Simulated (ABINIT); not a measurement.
# AlN (F-43m): a self-consistent loop beyond G0W0, cycle by cycle, part 3 of 3

Aim: iterate the self-energy on AlN (F-43m) and follow the gap from cycle to cycle.

ABINIT 10.8.3; LDA and many-body steps on it, plane waves. Known limits of the many-body steps: not at the basis limit.

So far. Step 11 (QSGW, cycle 3): Against the cycle before, the gap moves by +0.215 eV.

## (13) Screening, 6×6×6 mesh, 82 bands, screening to 264 eV

This step: RPA screening on LDA from quasiparticle energies and orbitals, plane waves, norm-conserving pseudopotentials.

run.abi

```
acell 3*1.0 Angstrom
rprim 
  -0.000000000000 2.183993559600 2.183993559600
  2.183993559600 -0.000000000000 2.183993559600
  2.183993559600 2.183993559600 -0.000000000000
ntypat 2
znucl 13 7
natom 2
typat 1 2
xred 
  0.000000000000 0.000000000000 0.000000000000
  0.750000000000 0.750000000000 0.750000000000
pp_dirpath "pseudos"
pseudos "Al.upf, N.upf"
ecut 36
ngkpt 6 6 6
nshiftk 1
shiftk 0 0 0
kptopt 1
chksymbreak 0
istwfk *1
occopt 1
irdwfk 1
optdriver 3
nband 82
ecuteps 9.7
inclvkb 2
awtr 1
symchi 1
irdqps 1
gwcalctyp 28
nqptdm 15
qptdm 
  0.1666666667 0.0000000000 0.0000000000
  0.3333333333 0.0000000000 0.0000000000
  0.5000000000 0.0000000000 0.0000000000
  0.1666666667 0.1666666667 0.0000000000
  0.3333333333 0.1666666667 0.0000000000
  0.5000000000 0.1666666667 0.0000000000
  -0.3333333333 0.1666666667 0.0000000000
  -0.1666666667 0.1666666667 0.0000000000
  0.3333333333 0.3333333333 0.0000000000
  0.5000000000 0.3333333333 0.0000000000
  -0.3333333333 0.3333333333 0.0000000000
  0.5000000000 0.5000000000 0.0000000000
  0.5000000000 0.3333333333 0.1666666667
  -0.3333333333 0.3333333333 0.1666666667
  -0.3333333333 0.5000000000 0.1666666667
indata_prefix "in"
outdata_prefix "out"
tmpdata_prefix "tmp"
```

mrgscr.stdin

```
2
merged
q0_SCR
out_SCR
1
```

On the command line:

```bash
OMP_NUM_THREADS=1 mpirun -n 8 abinit run.abi > log; mrgscr < mrgscr.stdin
```

What it wrote:

```text
.Version 10.8.3 of ABINIT. v10.8.2 released Aug 2026.

 Symmetries : space group F-4 3 m (#216); Bravais cF (face-center cubic)
[... echo of the input left out ...]
== DATASET  1 ==================================================================
-   mpi_nproc: 8, omp_nthreads: 1 (-1 if OMP is not activated)

--- !DatasetInfo
iteration_state: {dtset: 1, }
dimensions: {natom: 2, nkpt: 16, mband: 82, nsppol: 1, nspinor: 1, nspden: 1, mpw: 1464, }
cutoff_energies: {ecut:  36.0, pawecutdg:  -1.0, }
[...]
q-point number  1        q = ( 0.166667, 0.000000, 0.000000) [r.l.u.]
--------------------------------------------------------------------------------
[... chi0 elements left out ...]
  Average fulfillment of the sum rule on Im[epsilon] for q-point    2 :    110.33  [%]

--------------------------------------------------------------------------------
  q-point number  2        q = ( 0.333333, 0.000000, 0.000000) [r.l.u.]
--------------------------------------------------------------------------------
[... chi0 elements left out ...]
  Average fulfillment of the sum rule on Im[epsilon] for q-point    3 :    102.52  [%]

 [... 13 further q-points ...]
```

The job ended after 15 s (8 MPI ranks of Arm Neoverse V2, shared host; peak memory 1 GiB; 2 min of CPU time).

This step gave:

| Property | Result |
| --- | --- |
| plasma frequency | 23.01 eV |
| plane waves in the screening matrix | 181 |

This screening reads the quasiparticle levels of the cycle before.

## (14) QSGW, cycle 4

This step: QSGW on LDA, plane waves, norm-conserving pseudopotentials.

run.abi: that of step 13 with these lines changed.

```diff
@@ -23,12 +23,10 @@
 irdwfk 1
-optdriver 3
+optdriver 4
 nband 82
-ecuteps 9.7
-inclvkb 2
-awtr 1
-symchi 1
-irdqps 1
 gwcalctyp 28
-nqptdm 15
-qptdm 
+ecutsigx 36
+symsigma 0
+nkptgw 16
+kptgw 
+  0.0000000000 0.0000000000 0.0000000000
   0.1666666667 0.0000000000 0.0000000000
@@ -48,2 +46,24 @@
   -0.3333333333 0.5000000000 0.1666666667
+bdgw 
+  1 13
+  1 13
+  1 13
+  1 13
+  1 13
+  1 13
+  1 13
+  1 13
+  1 13
+  1 13
+  1 13
+  1 13
+  1 13
+  1 13
+  1 13
+  1 13
+ecuteps 9.7
+irdscr 1
+ppmodel 1
+irdqps 1
+rhoqpmix 0.3
 indata_prefix "in"
```

On the command line:

```bash
OMP_NUM_THREADS=1 mpirun -n 8 abinit run.abi > log
```

What it wrote:

```text
.Version 10.8.3 of ABINIT. v10.8.2 released Aug 2026.

 Symmetries : space group F-4 3 m (#216); Bravais cF (face-center cubic)
[... echo of the input left out ...]
== DATASET  1 ==================================================================
-   mpi_nproc: 8, omp_nthreads: 1 (-1 if OMP is not activated)

--- !DatasetInfo
iteration_state: {dtset: 1, }
dimensions: {natom: 2, nkpt: 16, mband: 82, nsppol: 1, nspinor: 1, nspden: 1, mpw: 1464, }
cutoff_energies: {ecut:  36.0, pawecutdg:  -1.0, }
[...]
.  kptgw no:  3; Maximum DeltaE = (   0.086  -0.017) for band index: 12
[...]
.  kptgw no: 15; Maximum DeltaE = (   0.123  -0.004) for band index: 13
.  kptgw no: 16; Maximum DeltaE = (   0.098  -0.033) for band index: 11

== END DATASET(S) ==============================================================
================================================================================

 -outvars: echo values of variables after computation  --------
           etotal      0.0000000000E+00
            nband          82
             nkpt          16
          spgroup         216
 [... the other variables as echoed above ...]

 Calculation completed.
```

Wall time 3.9 min (8 MPI ranks); peak memory 1.9 GiB; 31 min of CPU time.

This step gave:

```yaml
quasiparticle_gap_on_the_mesh: 5.719 eV
gap_of_the_density_functional_on_the_mesh: 3.259 eV
k_of_the_valence_top: 0, 0, 0
k_of_the_conduction_bottom: 0.5, 0.5, 0
least_direct_quasiparticle_gap_on_the_computed_points: 6.757 eV
```

Against the cycle before, the gap moves by +0.058 eV.

## (15) Screening, 6×6×6 mesh, 82 bands, screening to 264 eV

This step: RPA screening on LDA, plane waves, norm-conserving pseudopotentials.

run.abi

```
acell 3*1.0 Angstrom
rprim 
  -0.000000000000 2.183993559600 2.183993559600
  2.183993559600 -0.000000000000 2.183993559600
  2.183993559600 2.183993559600 -0.000000000000
ntypat 2
znucl 13 7
natom 2
typat 1 2
xred 
  0.000000000000 0.000000000000 0.000000000000
  0.750000000000 0.750000000000 0.750000000000
pp_dirpath "pseudos"
pseudos "Al.upf, N.upf"
ecut 36
ngkpt 6 6 6
nshiftk 1
shiftk 0 0 0
kptopt 1
chksymbreak 0
istwfk *1
occopt 1
irdwfk 1
optdriver 3
nband 82
ecuteps 9.7
inclvkb 2
awtr 1
symchi 1
gwcalctyp 28
mbpt_sciss 2.828 eV
nqptdm 1
qptdm 
  0 0 0
indata_prefix "in"
outdata_prefix "out"
tmpdata_prefix "tmp"
```

What it wrote:

```text
.Version 10.8.3 of ABINIT. v10.8.2 released Aug 2026.

 Symmetries : space group F-4 3 m (#216); Bravais cF (face-center cubic)
[... echo of the input left out ...]
== DATASET  1 ==================================================================
-   mpi_nproc: 8, omp_nthreads: 1 (-1 if OMP is not activated)

--- !DatasetInfo
iteration_state: {dtset: 1, }
dimensions: {natom: 2, nkpt: 16, mband: 82, nsppol: 1, nspinor: 1, nspden: 1, mpw: 1464, }
cutoff_energies: {ecut:  36.0, pawecutdg:  -1.0, }
[...]
[... chi0 elements left out ...]
 For q-point:  0.000010 0.000020 0.000030
  dielectric constant =   3.6068
  dielectric constant without local fields =   3.9025

  Average fulfillment of the sum rule on Im[epsilon] for q-point    1 :     90.70  [%]
[... wings left out ...]
== END DATASET(S) ==============================================================
================================================================================

 -outvars: echo values of variables after computation  --------
           etotal      0.0000000000E+00
            nband          82
             nkpt          16
          spgroup         216
 [... the other variables as echoed above ...]

 Calculation completed.
```

The job ended after 2.3 s (8 MPI ranks; peak memory 0.14 GiB; 18 s of CPU time).

Numbers from this step:

```
ε∞ with local fields, on this mesh, along the program's q direction : 3.607
the same without local fields                                       : 3.902
plasma frequency                                                    : 23.01 eV
plane waves in the screening matrix                                 : 181
```

This screening uses the functional's bands under a rigid shift, the mean opening of the cycle before.

## (16) Screening, 6×6×6 mesh, 82 bands, screening to 264 eV

This step: RPA screening on LDA from quasiparticle energies and orbitals, plane waves, norm-conserving pseudopotentials.

run.abi: that of step 15 with these lines changed.

```diff
@@ -29,7 +29,21 @@
 symchi 1
+irdqps 1
 gwcalctyp 28
-mbpt_sciss 2.828 eV
-nqptdm 1
+nqptdm 15
 qptdm 
-  0 0 0
+  0.1666666667 0.0000000000 0.0000000000
+  0.3333333333 0.0000000000 0.0000000000
+  0.5000000000 0.0000000000 0.0000000000
+  0.1666666667 0.1666666667 0.0000000000
+  0.3333333333 0.1666666667 0.0000000000
+  0.5000000000 0.1666666667 0.0000000000
+  -0.3333333333 0.1666666667 0.0000000000
+  -0.1666666667 0.1666666667 0.0000000000
+  0.3333333333 0.3333333333 0.0000000000
+  0.5000000000 0.3333333333 0.0000000000
+  -0.3333333333 0.3333333333 0.0000000000
+  0.5000000000 0.5000000000 0.0000000000
+  0.5000000000 0.3333333333 0.1666666667
+  -0.3333333333 0.3333333333 0.1666666667
+  -0.3333333333 0.5000000000 0.1666666667
 indata_prefix "in"
```

mrgscr.stdin is that of step 13.

On the command line:

```bash
OMP_NUM_THREADS=1 mpirun -n 8 abinit run.abi > log; mrgscr < mrgscr.stdin
```

What it wrote:

```text
.Version 10.8.3 of ABINIT. v10.8.2 released Aug 2026.

 Symmetries : space group F-4 3 m (#216); Bravais cF (face-center cubic)
[... echo of the input left out ...]
== DATASET  1 ==================================================================
-   mpi_nproc: 8, omp_nthreads: 1 (-1 if OMP is not activated)

--- !DatasetInfo
iteration_state: {dtset: 1, }
dimensions: {natom: 2, nkpt: 16, mband: 82, nsppol: 1, nspinor: 1, nspden: 1, mpw: 1464, }
cutoff_energies: {ecut:  36.0, pawecutdg:  -1.0, }
[...]
q-point number  1        q = ( 0.166667, 0.000000, 0.000000) [r.l.u.]
--------------------------------------------------------------------------------
[... chi0 elements left out ...]
  Average fulfillment of the sum rule on Im[epsilon] for q-point    2 :    110.54  [%]

--------------------------------------------------------------------------------
  q-point number  2        q = ( 0.333333, 0.000000, 0.000000) [r.l.u.]
--------------------------------------------------------------------------------
[... chi0 elements left out ...]
  Average fulfillment of the sum rule on Im[epsilon] for q-point    3 :    102.68  [%]

 [... 13 further q-points ...]
```

Wall time 15 s (8 MPI ranks); peak memory 1 GiB; 2 min of CPU time.

This step gave:

| Property | Result |
| --- | --- |
| plasma frequency | 23.01 eV |
| plane waves in the screening matrix | 181 |

This screening reads the quasiparticle levels of the cycle before.

## (17) QSGW, cycle 5

This step: QSGW on LDA, plane waves, norm-conserving pseudopotentials.

run.abi: that of step 16 with these lines changed.

```diff
@@ -23,12 +23,10 @@
 irdwfk 1
-optdriver 3
+optdriver 4
 nband 82
-ecuteps 9.7
-inclvkb 2
-awtr 1
-symchi 1
-irdqps 1
 gwcalctyp 28
-nqptdm 15
-qptdm 
+ecutsigx 36
+symsigma 0
+nkptgw 16
+kptgw 
+  0.0000000000 0.0000000000 0.0000000000
   0.1666666667 0.0000000000 0.0000000000
@@ -48,2 +46,24 @@
   -0.3333333333 0.5000000000 0.1666666667
+bdgw 
+  1 13
+  1 13
+  1 13
+  1 13
+  1 13
+  1 13
+  1 13
+  1 13
+  1 13
+  1 13
+  1 13
+  1 13
+  1 13
+  1 13
+  1 13
+  1 13
+ecuteps 9.7
+irdscr 1
+ppmodel 1
+irdqps 1
+rhoqpmix 0.3
 indata_prefix "in"
```

On the command line:

```bash
OMP_NUM_THREADS=1 mpirun -n 8 abinit run.abi > log
```

What it wrote:

```text
.Version 10.8.3 of ABINIT. v10.8.2 released Aug 2026.

 Symmetries : space group F-4 3 m (#216); Bravais cF (face-center cubic)
[... echo of the input left out ...]
== DATASET  1 ==================================================================
-   mpi_nproc: 8, omp_nthreads: 1 (-1 if OMP is not activated)

--- !DatasetInfo
iteration_state: {dtset: 1, }
dimensions: {natom: 2, nkpt: 16, mband: 82, nsppol: 1, nspinor: 1, nspden: 1, mpw: 1464, }
cutoff_energies: {ecut:  36.0, pawecutdg:  -1.0, }
[...]
.  kptgw no:  3; Maximum DeltaE = (   0.013   0.025) for band index:  1
[...]
.  kptgw no: 15; Maximum DeltaE = (   0.022   0.015) for band index:  1
.  kptgw no: 16; Maximum DeltaE = (   0.017  -0.034) for band index: 11

== END DATASET(S) ==============================================================
================================================================================

 -outvars: echo values of variables after computation  --------
           etotal      0.0000000000E+00
            nband          82
             nkpt          16
          spgroup         216
 [... the other variables as echoed above ...]

 Calculation completed.
```

The job ended after 4 min (8 MPI ranks; peak memory 1.9 GiB; 32 min of CPU time).

Numbers from this step:

```yaml
quasiparticle_gap_on_the_mesh: 5.705 eV
gap_of_the_density_functional_on_the_mesh: 3.259 eV
k_of_the_valence_top: 0, 0, 0
k_of_the_conduction_bottom: 0.5, 0.5, 0
least_direct_quasiparticle_gap_on_the_computed_points: 6.757 eV
```

Against the cycle before, the gap moves by −0.014 eV.

## (18) Side by side

Times are wall times on 8 MPI ranks of Arm Neoverse V2, shared host, good to a factor of about two. A run's time includes the screening step that it read.

```
          run   mesh  bands  screening cutoff (eV)  DFT gap (eV)  gap on the mesh (eV)  direct (eV)  ε∞ used     time
         G0W0  6×6×6     82                    264         3.259                 4.713        5.777     4.41     23 s
QSGW, cycle 1  6×6×6     82                    264         3.259                 5.072        6.174     4.41  4.2 min
QSGW, cycle 2  6×6×6     82                    264         3.259                 5.446        6.519     3.74  4.2 min
QSGW, cycle 3  6×6×6     82                    264         3.259                 5.661        6.698     3.66  4.2 min
QSGW, cycle 4  6×6×6     82                    264         3.259                 5.719        6.757     3.62  4.2 min
QSGW, cycle 5  6×6×6     82                    264         3.259                 5.705        6.757     3.61  4.2 min
```

## (19) What came out

| Quantity | Value |
| --- | --- |
| G0W0 | 4.713 eV |
| QSGW, cycle 1 | 5.072 eV |
| QSGW, cycle 2 | 5.446 eV |
| QSGW, cycle 3 | 5.661 eV |
| QSGW, cycle 4 | 5.719 eV |
| QSGW, cycle 5 | 5.705 eV |
| known limits | not at the basis limit |

In words: Only the bands that the input lists are updated; the others, empty or deep, keep the functional's energies or take a rigid shift. QSGW ends at 5.71 eV, +0.99 eV from G0W0, after 5 cycles that took 21 min beside the first screening; the last moved the gap by 0.014 eV. Bands and cutoff are finite, so the gap is not at the basis limit. The miss can reach some tenths of an eV and take either sign; the mesh is an error of its own. In the updated screening the q = 0 part is built from Kohn-Sham bands under a rigid shift, the other q from the quasiparticle levels.

[Paths, hosts, dates, memory and timing lines, banners, echoed tables and standing remarks are left out of the program output.]

[Logs are printed without paths, hosts, clocks, repeated set-up lines and the standing remarks that a program may print on its own settings, such as how far it seeks lower states.]

[Runs of the session that timed out or met a known fault of the program may be left out.]

[Hosts, paths, dates, database ids (printed as entryN), source tags and the programs' standing remarks are cut or masked in the printed files.]

[G0W0 gaps are taken among the corrected bands and points alone; a level outside them can change the order at an edge.]

[Where the unnamed code stands beside ABINIT at settings called matched, ABINIT's density can come from a denser mesh and the files from another edition; pairs whose starting gaps differed by over 0.03 eV were left out, so agreement reads better than it is.]
